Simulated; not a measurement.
# Charge state −1 of Mo_Al in AlN (P6_3mc), part 2 of 2

One charge state (−1) of a substitutional impurity in AlN (P6_3mc), run in a cell of 72 host atoms with 1 Al taken out and 1 Mo put in.

Plane-wave PAW DFT, r2SCAN; relaxation and single points of a defect supercell at fixed charge in a uniform background.

So far: The starting structure; Relaxing the atoms, r2SCAN.

## Step 2: Relaxing the atoms, r2SCAN (continued)

Level of this step: plane-wave PAW DFT, r2SCAN; relaxation of all atoms of a defect supercell at fixed charge in a uniform background; PAW set soft_1.

Relaxation path:

| step | energy less that of the first step (eV) | largest force component (eV/Å) |
| --- | --- | --- |
| 1 | 0.0000 | 6.2786 |
| 2 | -3.4403 | 2.7813 |
| 3 | -4.5215 | 0.3268 |
| 4 | -4.5841 | 0.2749 |
| 5 | -4.5736 | 0.9392 |
| 6 | -4.6221 | 0.2345 |
| 7 | -4.6236 | 0.6327 |
| 8 | -4.5946 | 0.6634 |
| 9 | -4.6462 | 0.1058 |
| 10 | -4.6479 | 0.0235 |
| 11 | -4.6481 | 0.0140 |

Relaxation steps 5, 8 were tried and not accepted.

The atoms that moved most (Å, from the sites as typed, ahead of the random displacement, the mean shift of all atoms taken out):

```csv
atom,dx,dy,dz,length
N35,0.228,-0.137,-0.140,0.300
N43,-0.049,0.187,-0.082,0.210
N11,-0.170,-0.053,-0.061,0.188
N40,-0.012,0.001,0.179,0.179
Mo34,0.163,-0.059,-0.031,0.176
Al33,0.048,-0.030,-0.080,0.098
N28,0.001,-0.031,-0.039,0.050
Al66,-0.020,-0.040,0.017,0.048
```

The largest force component ends at 0.0140 eV/Å, within the tolerance of 0.02 eV/Å. The energy fell by 4.65 eV, counted from the randomly displaced start.

Neighbours of Mo34 at the end:

```
atom  distance (Å)
 N35         2.014
 N40         2.117
 N43         2.148
 N11         2.175
Al58         2.937
Al26         2.968
Al37         3.013
 N36         3.014
Al66         3.037
Al33         3.044
```

## Step 3: Levels and charges at this geometry

Defect states can disperse in a cell of this size, so the energy is taken again at a 2×2×2 shifted mesh, on the relaxed structure. This run also reports how far each state near the gap is spread, and the spin density at the nuclei.

The sampling is now a 2×2×2 shifted mesh.

qm1_M2.point/input.yaml reads:

```yaml
crystal:
  checkpoint: "../qm1_M2.relax.run"
  host: checkpoint
total_charge: -1
basis:
  ecutwfc: 500
  xc_grid: 2
hamiltonian:
  xc: r2scan
  pseudopotentials: { kind: paw, paw: { folder: soft_1 } }
kpoints:
  mp_grid: { grid: [2, 2, 2], shift: [0.5, 0.5, 0.5] }
magnetization:
  spin_polarized: true
  initial_magnetization: 2
  spin_locking: { lock_magnetization: hard }
scf:
  occupations: { method: fermi_dirac, width: 0.01 }
  max_iter: 60
output:
  forces: true
  eigenvalues: true
  charged_corrections:
    epsilon: [4.49, 4.49, 4.72]
    static_epsilon: [8.15, 8.15, 9.65]
    defect_position: [0.444444, 0.555556, 0.499602]
  eigenstates: { localisation: true }
  populations: true
  efg: {}
checkpoint:
  read: "../qm1_M2.relax.run"
  write: "../qm1_M2.point.run"
  compress: false
  write_wavefunctions: false
  write_every: 100000
```

Started as:

```bash
> dft run input.yaml --threads 4 --pin off --max-ram 15073MiB --backend cpu --events-out ev --progress --plain --runs-dir out
```

Numbers of over 12 decimals in the logs are rounded to 6 here.

Output:

```text
[...]
crystal.checkpoint: the structure is that of <dir>, a `relax` run, at its step 11: its result, under r2scan at a charge of -1 e; 72 atoms read, 1 with a starting moment; crystal.structure_sha256 for this input is
Mo: output.efg is read without spin–orbit coupling, which moves field gradients at and beside such atoms by some per cent and up to a factor of two; PAW files take it under magnetization.noncollinear and magnetization.spin_orbit
[...]
Crystal: 72 atoms, lattice volume = 748.907 Å³
Basis set: ecut = 500 eV, 18913 PW (Γ), exchange–correlation on 144×144×150 points (8 copies of the dense FFT grid, shifted against one another)
Bands: 223, of which v1, the nominal top of the filled ones, is band 150 counted from 1 (149 counted from 0)
Symmetry: 1 space group operations
[...]
k-points: 4 of 8 (time reversal used)
[...]
Stability of the state it starts from, as read at its close in the collinear treatment: not read, because the mixer in use, unlike msr1, does not test its closes by its own steps (another_mixer); its run was given moments
Starting moments: Σ|m| = 2 μB on 1 of 72 sites; this step starts from the density that it was given
[...]
SCF iter  10: F=-37835.660455 eV  HF=-37835.660455 eV  |F-HF|=7.60e-9  |Δ(HF+E_count)|=   9.42e-8  Δρ=1.61e-6 (↑1.30e-6 ↓1.61e-6)  dr2=4.13e-8  dr2_τ=3.14e-10  dr2_m=1.26e-9  M=2.000 μB ∫|m|=3.127 μB  ethr=3.33e-11  ⟨swp⟩=7.1  Hψ=5727  notcnv=0
SCF 1 converged in 10 iterations: F = -37835.660455 eV  dr2 = 4.13e-8
[...]
this state was not tested for a lower state beside it, because the mixer in use, unlike msr1, does not test its closes by its own steps (another_mixer; see scf.mixing.algorithm and scf.lower_state_search)
SCF converged after 10 iterations
Magnetization: 2.0000 μB (151.0000 up, 149.0000 down)
Absolute magnetization: 3.1628 μB (∫|ρ↑−ρ↓|, with the PAW one-centre terms)
[...]
Per-site moments (μB) at R_I (Å): [(0.000245595, 0.776943), (0.00368855, 0.761947), (0.014638, 0.772172), [... 69 left out ...]
Free energy (F): -37835.660455 eV
[...]
Internal energy: -37835.660455 eV  (E = F + TS)
E sigma→0 (E₀):  -37835.660455 eV
Fermi energy:    11.194311 (↑ 11.109803, ↓ 11.300196) eV
[...]
--- Forces (eV/Å), atoms counted from 1 ---
  atom   1  Al     0.02431566    -0.02067635    -0.02474616
  atom   2  Al    -0.00068423     0.00104306    -0.01787006
  [... 8 atoms left out ...]
  atom  11  N     -0.01976724     0.04206928    -0.00419012
  [... 22 atoms left out ...]
  atom  34  Mo     0.10892925    -0.07990752    -0.00280412
  atom  35  N     -0.00276278     0.01817626     0.08544558
  atom  36  N     -0.03773581     0.02586257     0.02387601
  atom  37  Al     0.03989412    -0.02166292    -0.01301397
  [... 2 atoms left out ...]
  atom  40  N     -0.01384094     0.00691947    -0.01244603
  [... 2 atoms left out ...]
  atom  43  N     -0.06649203    -0.00061693    -0.01470620
  [... 1 atom left out ...]
  atom  45  Al     0.02294113    -0.00340908    -0.01411564
  [... 20 atoms left out ...]
  atom  66  Al     0.00104130    -0.03305025    -0.00163475
  [... 6 atoms left out ...]
  max |Σ_I F_I| component: 1.18e-2 eV/Å
--- PAW observables at the nuclei: V_zz in 10²¹ V/m², potentials from the cell's mean, atoms counted from 1 ---
  [... 2 lines on atoms farther from the defect left out ...]
  atom   2  Al V_zz =    -1.155422   η = 0.5865   by run symmetry: allowed
            electrostatic potential = -1231.368888 V   contact ρ = 10108.086112 e/Å³   contact ρ_s (e/Å³): all electrons +0.059117, valence +0.059721
  [... 16 lines on atoms farther from the defect left out ...]
  atom  11  N  V_zz =    +0.701132   η = 0.9934   by run symmetry: allowed
[...]
atom  34  Mo V_zz =   +15.608120   η = 0.4308   by run symmetry: allowed
[...]
atom  35  N  V_zz =    +1.165699   η = 0.7383   by run symmetry: allowed
[...]
atom  36  N  V_zz =    +0.768130   η = 0.2525   by run symmetry: allowed
[...]
atom  37  Al V_zz =    -1.063999   η = 0.8485   by run symmetry: allowed
[...]
atom  40  N  V_zz =    +1.336303   η = 0.3539   by run symmetry: allowed
[...]
atom  43  N  V_zz =    +0.882683   η = 0.3001   by run symmetry: allowed
[...]
atom  45  Al V_zz =    +1.127892   η = 0.9457   by run symmetry: allowed
[...]
atom  66  Al V_zz =    -1.152085   η = 0.5164   by run symmetry: allowed
[...]
F Makov-Payne    = n/a  (the rows are of the electrons' constant alone; dft place-levels tells what screens the charge)
[...]
--- Band table (eV; the first three rows and the last of 8) ---
[...]
[... further k-points left out ...]
--- Löwdin populations: 72 sites ---
  site symbol       q [e]    m [muB]
     0     Al      1.8682     0.0013
     1     Al      1.9101     0.0355
  [... 8 atoms left out ...]
    10      N      6.0403    -0.0369
  [... 22 atoms left out ...]
    33     Mo     13.1449     1.8020
    34      N      5.9681     0.0622
    35      N      6.0583    -0.0009
    36     Al      1.8928     0.0152
  [... 2 atoms left out ...]
    39      N      5.9778     0.0271
  [... 2 atoms left out ...]
    42      N      6.0433     0.0819
  [... 1 atom left out ...]
    44     Al      1.8825     0.0083
  [... 20 atoms left out ...]
    65     Al      1.9304    -0.0541
  [... 6 atoms left out ...]
  spilling = 0.008544 (of n_electrons = 300.000000)
```

Elapsed: 3.3 min, on 4 threads of Arm Neoverse V1, shared host; peak memory 4.7 GiB; 13 min of CPU time.

Under r2SCAN at a 2×2×2 shifted mesh the largest force component on this structure is 0.11 eV/Å, so it isn't at rest in these settings.

From eigenstates.tsv, first k-point; energies on the run's zero. The participation number counts the atoms that a state is spread over, of 72; bands count from 0.

```
spin  band  energy (eV)  occupation  participation  largest share on  share
down   143        6.727        1.00           39.6               N19   0.06
down   144        6.802        1.00           34.5               N43   0.07
down   145        6.842        1.00           30.9               N51   0.08
down   146        6.899        1.00           20.6               N35   0.12
down   147        6.943        1.00           33.2               N43   0.09
down   148       10.729        1.00            4.5              Mo34   0.45
down   149       11.899        0.00            3.2              Mo34   0.55
down   150       11.944        0.00            2.6              Mo34   0.61
down   151       12.183        0.00            4.0              Mo34   0.49
down   152       12.333        0.00            4.4              Mo34   0.46
down   153       13.166        0.00           65.1               Al1   0.03
  up   145        6.813        1.00           37.2               N11   0.05
  up   146        6.865        1.00           23.7               N11   0.10
  up   147        6.915        1.00           42.0               N51   0.06
  up   148        9.647        1.00            2.3              Mo34   0.65
  up   149        9.742        1.00            2.3              Mo34   0.66
  up   150       10.565        1.00            4.3              Mo34   0.45
  up   151       11.631        0.00            4.1              Mo34   0.48
  up   152       11.881        0.00            4.1              Mo34   0.48
  up   153       13.144        0.00           65.9               Al1   0.02
  up   154       13.200        0.00           64.0              Al70   0.03
  up   155       13.238        0.00           64.8              Al38   0.03
```

Under r2SCAN at the first k-point of a 2×2×2 shifted mesh, the highest filled state is spin down, spread over 4 of 72 atoms, and the lowest empty one, 0.90 eV above it, is spin up, spread over 4 of 72 atoms.

Valence electrons by atom (Löwdin), nearest atoms first, with the excess over far atoms of the same element, which can also hold differences between inequivalent host sites (the log counts sites from 0):

| atom | distance from the centre (Å) | electrons | excess |
| --- | --- | --- | --- |
| Mo34 | 0.17 | 13.145 | - |
| N11 | 2.08 | 6.040 | -0.037 |
| N40 | 2.08 | 5.978 | -0.099 |
| N43 | 2.09 | 6.043 | -0.034 |
| N35 | 2.18 | 5.968 | -0.109 |
| N36 | 3.04 | 6.058 | -0.019 |
| Al66 | 3.06 | 1.930 | 0.059 |
| Al37 | 3.08 | 1.893 | 0.022 |

The largest moments in the atoms' spheres: Mo34 0.98, N35 0.05, N43 0.04, N40 0.03, N67 -0.02, N3 0.01 μB.

Isotropic hyperfine couplings from the contact spin densities (Fermi contact term with core polarisation, no dipolar part), the largest:

```
atom  isotope  distance from the centre (Å)  contact spin density (e/Å³)  A (MHz)
Mo34     95Mo                          0.17                        -4.14     89.8
Al58     27Al                          3.09                        0.165     14.2
Al33     27Al                          3.16                        0.162     14.0
Al45     27Al                          3.09                        0.154     13.3
Al10     27Al                          3.14                        0.153     13.2
 Al9     27Al                          3.09                        0.123     10.7
Al66     27Al                          3.06                        0.119     10.3
Al42     27Al                          3.14                       0.0908      7.8
 N67      14N                          3.65                       -0.283     -6.8
 N11      14N                          2.08                       -0.282     -6.7
```

From the caveats of place-levels on the r2SCAN run of this state at a 2×2×2 shifted mesh, each cut to its opening words:

- charge −1 (2 μB): it parts from the run at its places by a charge that spreads by about 1.4 Å along one vector (1.4 Å or more is wide), by its potential at epsilon [4.49, 4.49, [...]
- charge −1 (2 μB): its displacements don't fall off away from the defect: farther atoms stand 0.015 Å off the host's places
- charge −1 (2 μB): flagged: stability check not made

## Step 4: Summary of results

| Quantity | Value |
| --- | --- |
| charge | −1 |
| total moment | 2.00 μB, locked in the input |
| energy over the lowest state of this charge, uncorrected | 0.39 eV |
| energy gained in the first finished relaxation of this state as set up | 4.65 eV, from the randomly displaced start |
| largest displacement from the ideal sites | 0.30 Å |
| neighbours of Mo34 | N 2.01, N 2.12, N 2.15, N 2.18, Al 2.94, Al 2.97, Al 3.01, N 3.01 Å |
| correction by place-levels, image charge and alignment (r2SCAN) | -0.06 eV |
| move of Mo34 off its site | 0.18 Å |
| highest filled state at the first k-point | spin down, spread over 4 of 72 atoms |
| lowest empty state at the first k-point | 0.90 eV above it, spin up, spread over 4 of 72 atoms |
| largest contact hyperfine coupling | 90 MHz (95Mo, Mo34) |

What this shows: At charge −1 the cell relaxes by 4.65 eV from its start (a figure that depends in part on that start) in its first finished relaxation; after the last one (r2SCAN) atoms stand up to 0.30 Å from the ideal sites; at the first k-point the highest filled state is spread over 4 of 72 atoms and the lowest empty one lies 0.90 eV above it. place-levels (r2SCAN) holds charge −1 at 4 μB (lowest), 0 μB (0.17 eV over the lowest) and 2 μB (0.39 eV over the lowest), and puts (0/−1) at 3.86 eV above the valence top, with a gap of 4.88 eV. Another run of this charge, with another spin or start, lies 0.39 eV lower under r2SCAN at a 2×2×2 shifted mesh, so this is not the ground state. The energy fell by 4.648 eV from the randomly displaced start; against the sites as typed, N35 ends farthest off, by 0.30 Å, once the mean shift is taken out. Keep in mind: r2SCAN makes the gap too small and tends to spread out bound carriers; force components of up to 0.11 eV/Å remain in a run at the final settings.

[Logs are printed without paths, hosts, clocks, repeated set-up lines and the standing remarks that a program may print on its own settings, such as how far it seeks lower states.]

[Hosts, paths, dates, database ids (printed as entryN), source tags and the programs' standing remarks are cut or masked in the printed files.]

[A defect's name tells the site on which it was built; relaxed atoms can leave that site.]

[For some hosts the program warned that the k-mesh of the response run may be too coarse for force constants and the static dielectric constant; such warnings are not shown here.]
